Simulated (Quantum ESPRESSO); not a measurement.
**CuS2 (Villamaninite): spin-resolved density of states**

Where do the states of the two spins of CuS2 (Villamaninite) lie?

Main program and level: Quantum ESPRESSO 7.5; LDA; plane waves with GBRV 1.5 LDA potentials, no spin-orbit coupling.

## (1) Starting point

It takes space group Pa-3 (No. 205, cubic). Conventional cell: a = 5.789 Å, b = 5.789 Å, c = 5.789 Å, α = 90.00°, β = 90.00°, γ = 90.00°. Cu has 6 S at 2.45 Å nearest. Nearest to S lie 1 S at 2.03 Å and 3 Cu at 2.45 Å. Farther neighbours and most contacts between anions are not listed.

The cell comes from the Crystallography Open Database.

## (2) The magnetic state

This state came out lowest in a comparison of starts that is told elsewhere.

Input file pw.in:

```
&CONTROL
  calculation = 'scf'
  prefix = 'pwscf'
  outdir = './tmp'
  pseudo_dir = './pseudo'
  disk_io = 'low'
/
&SYSTEM
  ibrav = 0
  celldm(1) = 8
  nat = 12
  ntyp = 3
  ecutwfc = 40
  ecutrho = 280
  nbnd = 83
  occupations = 'smearing'
  smearing = 'fd'
  degauss = 0.00367493
  nspin = 2
  starting_magnetization(1) = 0.0526
  starting_magnetization(2) = -0.0526
  starting_magnetization(3) = 0
/
&ELECTRONS
  conv_thr = 2.4d-08
  electron_maxstep = 150
  mixing_beta = 0.3
/
ATOMIC_SPECIES
Cu1    63.5460 cu_lda_v1.2.uspp.F.UPF
Cu2    63.5460 cu_lda_v1.2.uspp.F.UPF
S      32.0600 s_lda_v1.4.uspp.F.UPF
CELL_PARAMETERS alat
   1.3674766885089    0.0000000000000    0.0000000000000
   0.0000000000000    1.3674766885089    0.0000000000000
   0.0000000000000    0.0000000000000    1.3674766885089
ATOMIC_POSITIONS crystal
Cu1     0.0000000000    0.0000000000    0.0000000000
Cu1     0.5000000000    0.0000000000    0.5000000000
Cu2     0.5000000000    0.5000000000    0.0000000000
Cu2     0.0000000000    0.5000000000    0.5000000000
S       0.3987800000    0.3987800000    0.3987800000
S       0.1012200000    0.6012200000    0.8987800000
S       0.8987800000    0.1012200000    0.6012200000
S       0.6012200000    0.8987800000    0.1012200000
S       0.6012200000    0.6012200000    0.6012200000
S       0.8987800000    0.3987800000    0.1012200000
S       0.1012200000    0.8987800000    0.3987800000
S       0.3987800000    0.1012200000    0.8987800000
K_POINTS automatic
4 4 4 0 0 0
```

Command:

```sh
> OMP_NUM_THREADS=1 mpirun -n 4 pw.x -nk 4 -in pw.in > pw.out
```

The log of the run:

```text
Program PWSCF v.7.5 starts

     Message from routine setup:
     using ibrav=0 with symmetry is DISCOURAGED, use correct ibrav instead

     K-points division:     npool     =       4
     Subspace diagonalization in iterative solution of the eigenvalue problem:

     bravais-lattice index     =            0
     lattice parameter (alat)  =       8.0000  a.u.
     unit-cell volume          =    1309.2716 (a.u.)^3
     number of atoms/cell      =           12
     number of atomic types    =            3
     number of electrons       =       124.00
     number of Kohn-Sham states=           83
     kinetic-energy cutoff     =      40.0000  Ry
     charge density cutoff     =     280.0000  Ry
     scf convergence threshold =      2.4E-08
     mixing beta               =       0.3000
     number of iterations used =            8  plain     mixing
     Exchange-correlation=  SLA  PZ   NOGX NOGC
                           (   1   1   0   0   0   0   0)

     celldm(1)=   8.000000  celldm(2)=   0.000000  celldm(3)=   0.000000
     celldm(4)=   0.000000  celldm(5)=   0.000000  celldm(6)=   0.000000

     crystal axes: (cart. coord. in units of alat)
               a(1) = (   1.367477   0.000000   0.000000 )
               a(2) = (   0.000000   1.367477   0.000000 )
               a(3) = (   0.000000   0.000000   1.367477 )

     reciprocal axes: (cart. coord. in units 2 pi/alat)
               b(1) = (  0.731274  0.000000  0.000000 )
               b(2) = (  0.000000  0.731274  0.000000 )
               b(3) = (  0.000000  0.000000  0.731274 )

     PseudoPot. # 1 for Cu read from file:
     cu_lda_v1.2.uspp.F.UPF
     Pseudo is Ultrasoft + core correction, Zval = 19.0

     PseudoPot. # 2 for Cu read from file:
     cu_lda_v1.2.uspp.F.UPF
     Pseudo is Ultrasoft + core correction, Zval = 19.0

     PseudoPot. # 3 for S  read from file:
     s_lda_v1.4.uspp.F.UPF
     Pseudo is Ultrasoft + core correction, Zval =  6.0

     atomic species   valence    mass     pseudopotential
     Cu1              19.00    63.54600     Cu( 1.00)
     Cu2              19.00    63.54600     Cu( 1.00)
     S                 6.00    32.06000     S ( 1.00)

     Starting magnetic structure
     atomic species   magnetization
     Cu1             0.053
     Cu2            -0.053
     S               0.000

      4 Sym. Ops., with inversion, found ( 2 have fractional translation)

   Cartesian axes

     site n.     atom                  positions (alat units)
         1        Cu1    tau(   1) = (   0.0000000   0.0000000   0.0000000  )
         2        Cu1    tau(   2) = (   0.6837383   0.0000000   0.6837383  )
         3        Cu2    tau(   3) = (   0.6837383   0.6837383   0.0000000  )
         4        Cu2    tau(   4) = (   0.0000000   0.6837383   0.6837383  )
         5        S      tau(   5) = (   0.5453224   0.5453224   0.5453224  )
         6        S      tau(   6) = (   0.1384160   0.8221543   1.2290607  )
         7        S      tau(   7) = (   1.2290607   0.1384160   0.8221543  )
         8        S      tau(   8) = (   0.8221543   1.2290607   0.1384160  )
         9        S      tau(   9) = (   0.8221543   0.8221543   0.8221543  )
        10        S      tau(  10) = (   1.2290607   0.5453224   0.1384160  )
        11        S      tau(  11) = (   0.1384160   1.2290607   0.5453224  )
        12        S      tau(  12) = (   0.5453224   0.1384160   1.2290607  )

     number of k points=    30  Fermi-Dirac smearing, width (Ry)=  0.0037
                       cart. coord. in units 2pi/alat
        k(    1) = (   0.0000000   0.0000000   0.0000000), wk =   0.0156250
        k(    2) = (   0.0000000   0.0000000   0.1828185), wk =   0.0312500
        k(    3) = (   0.0000000   0.0000000  -0.3656369), wk =   0.0156250
        k(    4) = (   0.0000000   0.1828185   0.1828185), wk =   0.0625000
        k(    5) = (   0.0000000   0.1828185  -0.3656369), wk =   0.0312500
        [... 25 further k-points ...]

     Dense  grid:   103383 G-vectors     FFT dimensions: (  60,  60,  60)

     Smooth grid:    44713 G-vectors     FFT dimensions: (  48,  45,  48)

     Generating pointlists ...
     new r_m :   0.2390 (alat units)  1.9120 (a.u.) for type    1
     new r_m :   0.2390 (alat units)  1.9120 (a.u.) for type    2
     new r_m :   0.1978 (alat units)  1.5823 (a.u.) for type    3

     Initial potential from superposition of free atoms

     starting charge     119.9997, renormalised to     124.0000
     Starting wfcs are   84 randomized atomic wfcs

     Self-consistent Calculation

     iteration #  1     ecut=    40.00 Ry     beta= 0.30
     Davidson diagonalization with overlap
     ethr =  1.00E-02,  avg # of iterations =  8.2

     total energy              =   -1806.34286253 Ry
     estimated scf accuracy    <       2.52950678 Ry

     total magnetization       =     0.00 Bohr mag/cell
     absolute magnetization    =     2.04 Bohr mag/cell

     iteration #  2     ecut=    40.00 Ry     beta= 0.30
     Davidson diagonalization with overlap
     ethr =  2.04E-03,  avg # of iterations =  3.0

     total energy              =   -1806.95486958 Ry
     estimated scf accuracy    <       1.18414444 Ry

     total magnetization       =    -0.00 Bohr mag/cell
     absolute magnetization    =     0.55 Bohr mag/cell

     [... further iterations left out ...]

     iteration # 15     ecut=    40.00 Ry     beta= 0.30
     Davidson diagonalization with overlap
     ethr =  1.10E-09,  avg # of iterations =  2.2

     total energy              =   -1807.06409404 Ry
     estimated scf accuracy    <       0.00000008 Ry

     total magnetization       =    -0.00 Bohr mag/cell
     absolute magnetization    =     0.00 Bohr mag/cell

     iteration # 16     ecut=    40.00 Ry     beta= 0.30
     Davidson diagonalization with overlap
     ethr =  6.67E-11,  avg # of iterations =  4.4

     Magnetic moment per site  (integrated on atomic sphere of radius R)
     atom   1 (R=0.239)  charge= 17.5299  magn=  0.0000
     atom   2 (R=0.239)  charge= 17.5299  magn=  0.0000
     atom   3 (R=0.239)  charge= 17.5299  magn= -0.0000
     atom   4 (R=0.239)  charge= 17.5299  magn= -0.0000
     atom   5 (R=0.198)  charge=  2.9564  magn= -0.0000
     atom   6 (R=0.198)  charge=  2.9564  magn= -0.0000
     atom   7 (R=0.198)  charge=  2.9564  magn=  0.0000
     atom   8 (R=0.198)  charge=  2.9564  magn=  0.0000
     atom   9 (R=0.198)  charge=  2.9564  magn= -0.0000
     atom  10 (R=0.198)  charge=  2.9564  magn= -0.0000
     atom  11 (R=0.198)  charge=  2.9564  magn=  0.0000
     atom  12 (R=0.198)  charge=  2.9564  magn=  0.0000

     End of self-consistent calculation

     [... lines left out ...]
     the Fermi energy is     9.3234 ev

!    total energy              =   -1807.06409406 Ry
     estimated scf accuracy    <          9.4E-09 Ry
     smearing contrib. (-TS)   =      -0.00322932 Ry
     internal energy E=F+TS    =   -1807.06086474 Ry

     The total energy is F=E-TS. E is the sum of the following terms:
     one-electron contribution =   -1487.92605150 Ry
     hartree contribution      =     799.38061678 Ry
     xc contribution           =    -220.20443553 Ry
     ewald contribution        =    -898.31099448 Ry

     total magnetization       =    -0.00 Bohr mag/cell
     absolute magnetization    =     0.00 Bohr mag/cell

     convergence has been achieved in  16 iterations

=------------------------------------------------------------------------------=
   JOB DONE.
=------------------------------------------------------------------------------=
```

Elapsed: 5.1 min, on 4 MPI ranks of Arm Neoverse V1, shared host; peak memory 1.2 GiB.

The spin moment in the atom's sphere vanishes on all atoms.

Read from the output:

| Property | Result |
| --- | --- |
| smearing term TS | 0.04394 eV |
| magnetization | 0 μB |
| absolute magnetization | 0 μB |
| final state | non-magnetic |

[end of part 1 of 2]

[Logs and program files are shortened in this print: banners, set-up blocks, solver, clock and traceback lines can be left out without a mark of their own.]

[Logs are printed without paths, hosts, clocks, repeated set-up lines and the standing remarks that a program may print on its own settings, such as how far it seeks lower states.]

[Hosts, paths, dates, database ids (printed as entryN), source tags and the programs' standing remarks are cut or masked in the printed files.]

[Where a cell is said to come from a database of computed structures, the database is the Materials Project.]
